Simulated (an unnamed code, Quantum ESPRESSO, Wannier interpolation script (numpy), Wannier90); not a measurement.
# Spin Hall response of NbRu, part 2 of 2

How well does NbRu turn a charge current into a spin current?

unnamed code; PBE, plane waves, spinors with spin–orbit coupling; Wannier interpolation.

So far. Step 4 (Berry-phase sums): The model follows the run's bands within 1.5 eV of the Fermi energy to 25 meV r.m.s. and 128 meV at worst, inside the 50 and 400 meV that were set as limits. Step 4 (Berry-phase sums): On the meshes from coarse to fine the spin Hall component z:xy at 300 K reads 252, 144 and 164 (hbar/e) S/cm. The last step changes it by about 12 %, so the sum is not converged.

## Step 5: Another try

Level of this step: Wannier interpolation of PBE plane-wave DFT on spinors with spin-orbit coupling, norm-conserving fully relativistic potentials; rigid bands, intrinsic parts (Wannier interpolation script (numpy)).

One choice of the model is changed to see whether the results hang on it: a narrow outer window.

Input file berry.in:

```
seed = w
model = projections
fermi_energy = 20.18180
temperature = 300
threads = 2
electrons = 13
meshes = 15 15 9  30 30 18
reduce_mesh = true
frozen_window = 13.03 23.18
subspace_iterations = 15
spread_steps = 150
start = atomic
broadening = 0.05
outer_window = 13.03 40.25
bands_file = bands.tsv
path = 0 0 0  -0.37353633 0.37353633 -0  -0.62646367 -0.37353633 0  -0.5 -0.5 0  0 0 0  -0.5 -0.5 0.5
check_window = 1.5
```

Run with:

```console
> python berry.py berry.in
```

Output:

```text
Wannier interpolation of Berry-phase quantities

 bands 84, functions 36, k-points 75 (5 5 3), neighbours 12
 states in the outer window: 36 to 38; frozen: 18 to 24
 subspace: Omega_I = 44.1654 A^2 after 15 iterations; least singular value of the projections 8.24e-05; spread descent 150 steps; share on the trial orbitals 0.9850
 total spread 90.1610 A^2
   n      centre (A)                     spread (A^2)
   1    0.0006    0.0001   -0.0002     3.4169
   2    0.0073    0.0045    0.0051     3.3522
   3   -0.0041   -0.0006    0.0004     5.6257
   4   -0.0076    0.0006   -0.0077     5.5608
   5    0.0005   -0.0008    0.0024     5.1516
   6   -0.0106   -0.0074    0.1100     5.1544
[...]
sums are averaged over 8 operations of the point group (4 with time reversal)
 Fermi level of the model for 13 electrons at 300 K: 20.1699 eV (-12 meV from the typed one)

 bands on the path within 1.5 eV of the Fermi level: miss against the run's own, r.m.s. 142.9 meV, largest 551 meV (812 levels)
 model ready after 24 s

 anomalous Hall conductivity at the Fermi level (S/cm)
   mesh            T = 0: yz          zx          xy    |  T: yz          zx          xy       seconds   points summed
   15   15    9          0.0         0.0         0.0  |         0.0         0.0         0.0       2.7      2025
   30   30   18          0.0         0.0         0.0  |         0.0         0.0         0.0       6.2      5100
 mesh 15 15 9: spin Hall z:xy x:yz y:zx      31.5     516.4    -637.8; orbital    5196.4    4948.5    3297.0; Nernst   0.000   0.000   0.000
 mesh 30 30 18: spin Hall z:xy x:yz y:zx     -56.5     509.8    -570.0; orbital    4612.7    4953.8    3009.2; Nernst   0.000   0.000   0.000
 largest part removed by the averaging on the shifted mesh 15 15 9 (noise of model and mesh): ahc 80, shc 230, ohc 1266

 at the Fermi level, T = 300 K: states below 12.998, density of states 2.623 /eV a cell
[...]
plasma energies xx yy zz (eV):    6.972    6.822    7.112
[...]
spin Hall conductivity ((hbar/e) S/cm); rows current, columns field
   x         0.0       54.1        0.0
           139.6        0.0      509.8
             0.0     -380.9        0.0
   y        93.4        0.0      401.5
             0.0      232.4        0.0
          -570.0        0.0      118.3
   z         0.0      -56.5        0.0
          -117.9        0.0     -133.1
             0.0      -33.2        0.0
 orbital (atom-centred) Hall conductivity ((hbar/e) S/cm); rows current, columns field
   x         0.0      383.5        0.0
           -95.8        0.0     4953.8
             0.0    -4172.4        0.0
   y       119.4        0.0    -1811.6
             0.0     -316.4        0.0
          3009.2        0.0     -179.9
   z         0.0     4612.7        0.0
         -3270.5        0.0      316.6
             0.0     -647.4        0.0
[...]
done after 33 s
```

Wall time 34 s (2 threads of Arm Neoverse V2, shared host); peak memory 0.52 GiB.

This step gave:

* gauge-invariant spread: 44.17 Å²
* miss along the path near the Fermi energy, r.m.s.: 0.1429 eV
* miss along the path near the Fermi energy, largest: 0.5506 eV
* total spread: 90.16 Å²

The miss along the path goes from 25 to 143 meV r.m.s. That is beyond the limits, so its sums don't count.

## Step 6: A variant

One choice of the model is changed to see whether the results hang on it: a higher frozen window.

Edit berry.in of step 5 so:

```diff
@@ -8,3 +8,3 @@
 reduce_mesh = true
-frozen_window = 13.03 23.18
+outer_window = 13.03 56.78
 subspace_iterations = 15
@@ -13,3 +13,3 @@
 broadening = 0.05
-outer_window = 13.03 40.25
+frozen_window = 13.03 26.18
 bands_file = bands.tsv
```

Run with:

```console
> python berry.py berry.in
```

Output:

```text
Wannier interpolation of Berry-phase quantities

 bands 84, functions 36, k-points 75 (5 5 3), neighbours 12
 states in the outer window: 60 to 66; frozen: 20 to 24
 subspace: Omega_I = 33.6759 A^2 after 15 iterations; least singular value of the projections 2.76e-02; spread descent 150 steps; share on the trial orbitals 0.9874
 total spread 41.2591 A^2
   n      centre (A)                     spread (A^2)
   1    0.6401    0.0000    0.5893     1.3340
   2   -0.6393    0.0000   -0.5895     1.3343
   3    0.6391    0.0000   -0.5889     1.3366
   4   -0.6392    0.0000    0.5884     1.3362
   5   -0.6402   -0.0004    0.5895     1.3328
   6    0.6404    0.0002   -0.5875     1.3337
[...]
sums are averaged over 8 operations of the point group (4 with time reversal)
 Fermi level of the model for 13 electrons at 300 K: 20.1875 eV (+6 meV from the typed one)

 bands on the path within 1.5 eV of the Fermi level: miss against the run's own, r.m.s. 26.6 meV, largest 137 meV (820 levels)
 model ready after 25 s

 anomalous Hall conductivity at the Fermi level (S/cm)
   mesh            T = 0: yz          zx          xy    |  T: yz          zx          xy       seconds   points summed
   15   15    9          0.0         0.0         0.0  |         0.0         0.0         0.0       2.9      2025
   30   30   18          0.0         0.0         0.0  |         0.0         0.0         0.0       6.6      5100
 mesh 15 15 9: spin Hall z:xy x:yz y:zx     253.9     629.2     -52.9; orbital    3188.8    5038.4    2200.0; Nernst   0.000   0.000   0.000
 mesh 30 30 18: spin Hall z:xy x:yz y:zx     133.6     307.2     -34.6; orbital    3995.2    5142.2    2695.9; Nernst   0.000   0.000   0.000
 largest part removed by the averaging on the shifted mesh 15 15 9 (noise of model and mesh): ahc 5, shc 85, ohc 791

 at the Fermi level, T = 300 K: states below 13.009, density of states 2.637 /eV a cell
[...]
plasma energies xx yy zz (eV):    6.354    6.691    7.078
[...]
spin Hall conductivity ((hbar/e) S/cm); rows current, columns field
   x         0.0       16.1        0.0
            -6.2        0.0      307.2
             0.0     -346.5        0.0
   y         1.0        0.0       21.6
             0.0        1.1        0.0
           -34.6        0.0        4.6
   z         0.0      133.6        0.0
          -128.0        0.0       -7.4
             0.0        5.1        0.0
 orbital (atom-centred) Hall conductivity ((hbar/e) S/cm); rows current, columns field
   x         0.0       54.0        0.0
           -33.2        0.0     5142.2
             0.0    -4701.0        0.0
   y        21.0        0.0    -1492.6
             0.0      -34.5        0.0
          2695.9        0.0       28.5
   z         0.0     3995.2        0.0
         -2689.5        0.0       57.7
             0.0      -72.7        0.0
[...]
done after 34 s
```

The job ended after 35 s (2 threads; peak memory 0.52 GiB).

This step gave:

* gauge-invariant spread: 33.68 Å²
* miss along the path near the Fermi energy, r.m.s.: 0.02661 eV
* miss along the path near the Fermi energy, largest: 0.1374 eV
* total spread: 41.26 Å²

On the same mesh the spin Hall value goes from 144 to 134 (hbar/e) S/cm, a change of 7.0 %, on a mesh that isn't converged, so noise and choice aren't told apart.

## Step 7: What came out

```json
{
 "spin Hall conductivity z:xy (spin:current,field) at 300 K": "164 (hbar/e) S/cm",
 "orbital Hall conductivity z:xy at 300 K, atom-centred L of all projected shells": "3913 (hbar/e) S/cm",
 "Wannier functions": "36, miss along the path 25 meV r.m.s. near the Fermi energy"
}
```

In words: The spin Hall conductivity z:xy is 164 (hbar/e) S/cm (in doubt, see below). Within ±1.0 eV this spin Hall component is largest in size, about -536, with the Fermi energy shifted by 0.50 eV, and it changes sign in that range; away from zero shift the mesh wasn't checked. The largest component of the tensor is another one, x:zy with -443 on the last mesh and -364 on the one before. In doubt: the spin Hall value (not converged in the mesh; on the coarsest mesh the averaging over the point group removed a part that isn't small against it). Only the intrinsic part is computed; wherever there are carriers, scattering adds side-jump and skew parts of either sign. The cell comes from a database of computed structures and need not be a phase that has been made.

[Logs and program files are shortened in this print: banners, set-up blocks, solver, clock and traceback lines can be left out without a mark of their own.]

[Logs are printed without paths, hosts, clocks, repeated set-up lines and the standing remarks that a program may print on its own settings, such as how far it seeks lower states.]

[Hosts, paths, dates, database ids (printed as entryN), source tags and the programs' standing remarks are cut or masked in the printed files.]

[Where a cell is said to come from a database of computed structures, the database is the Materials Project.]

[Lattice constants of own cells that a recipe calls measured were typed without a cited source.]

[This study's Quantum ESPRESSO runs used version 7.5.]
